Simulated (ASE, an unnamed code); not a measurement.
# What went wrong? cubic perovskite-type KMgH3, displaced supercell (135 atoms)

Program: the unnamed code. The cell: 27 K, 27 Mg and 81 H.

The input, input.yaml:

```yaml
crystal:
  lattice:
    - [12.075, 0.0, 0.0]
    - [0.0, 12.075, 0.0]
    - [0.0, 0.0, 12.43725]
  atoms:
    - { symbol: K, position: [0.9997, 0.99854, 0.99926] }
    - { symbol: Mg, position: [0.16485, 0.16389, 0.16572] }
    - { symbol: H, position: [0.168, 0.16742, 0.99816] }
    - { symbol: H, position: [0.9988, 0.16692, 0.16387] }
    - { symbol: H, position: [0.16476, 0.99992, 0.16785] }
    - { symbol: K, position: [0.00051, 0.99701, 0.33317] }
    - { symbol: Mg, position: [0.16608, 0.17021, 0.49988] }
    - { symbol: H, position: [0.16747, 0.16863, 0.33573] }
    - { symbol: H, position: [0.99807, 0.16574, 0.49902] }
    - { symbol: H, position: [0.16857, 0.99796, 0.50011] }
    - { symbol: K, position: [0.9979, 0.99926, 0.66561] }
    - { symbol: Mg, position: [0.16627, 0.16736, 0.83535] }
    - { symbol: H, position: [0.16881, 0.16435, 0.66705] }
    - { symbol: H, position: [0.00204, 0.1669, 0.8348] }
    - { symbol: H, position: [0.16457, 0.00109, 0.8313] }
    - { symbol: K, position: [0.00102, 0.33631, 0.00137] }
    - { symbol: Mg, position: [0.16722, 0.50016, 0.16596] }
    - { symbol: H, position: [0.16762, 0.50218, 0.99869] }
    [... 111 atom lines left out ...]
    - { symbol: H, position: [0.83358, 0.6646, 0.50103] }
    - { symbol: K, position: [0.66666, 0.66596, 0.66637] }
    - { symbol: Mg, position: [0.83223, 0.83226, 0.83395] }
    - { symbol: H, position: [0.83142, 0.83244, 0.66597] }
    - { symbol: H, position: [0.66849, 0.83298, 0.83011] }
    - { symbol: H, position: [0.83815, 0.66738, 0.83319] }
kpoints:
  mp_grid: { grid: [1, 1, 1] }
hamiltonian:
  xc: pbe
scf:
  occupations: { method: fixed }
  eigensolver: { kind: { support_functions: { accuracy: medium, radius: 2.0 } } }
  max_iter: 100
output:
  forces: true
```

Started as:

```sh
$ dft run input.yaml --threads 4 --pin off --max-ram 8192MiB --backend cpu --events-out ev --progress --plain --runs-dir out
```

What it wrote:

```text
Warning: scf.eigensolver.kind.support_functions: disabling space-group detection — the functions' gradient is summed over unrotated k-points, so no spatial operation reduces the k-mesh or symmetrises the density; time reversal is kept, so that k and −k are solved as one point where they differ and the mesh holds both, and exact exchange and, on two spinor components, a DFT+U term hold to it where the run has them: [...]
settings of this run that can trade accuracy for cost: scf.eigensolver.kind.support_functions [...]
Engine: dft, aarch64-unknown-linux-gnu
Pseudopotentials: kind: paw
Pseudopotential: K, paw, valence charge 9, recommended cutoff 420 eV (normal), K.paw
Pseudopotential: Mg, paw, valence charge 10, recommended cutoff 420 eV (normal), Mg.paw
Pseudopotential: H, paw, valence charge 1, recommended cutoff 420 eV (normal), H.paw
[... 5 lines on functional and potentials left out ...]
Error: SCF: the radius of support functions is under 3.49 Å, the least for these sites at the functions' level (scf.eigensolver.kind.support_functions.accuracy). Use scf.eigensolver.kind: auto, or type scf.eigensolver.kind.support_functions.radius at least as long, [...]
```

It took 1.3 s on 4 threads of Arm Neoverse V2, shared host; peak memory 0.29 GiB.

What is at fault here, and what would mend it?

A radius far too short: support_functions.radius = 2.0.

The fix is to leave the radius at the level's default.

The run ended with an error.

[Logs are printed without paths, hosts, clocks, repeated set-up lines and the standing remarks that a program may print on its own settings, such as how far it seeks lower states.]

[Hosts, paths, dates, database ids (printed as entryN), source tags and the programs' standing remarks are cut or masked in the printed files.]
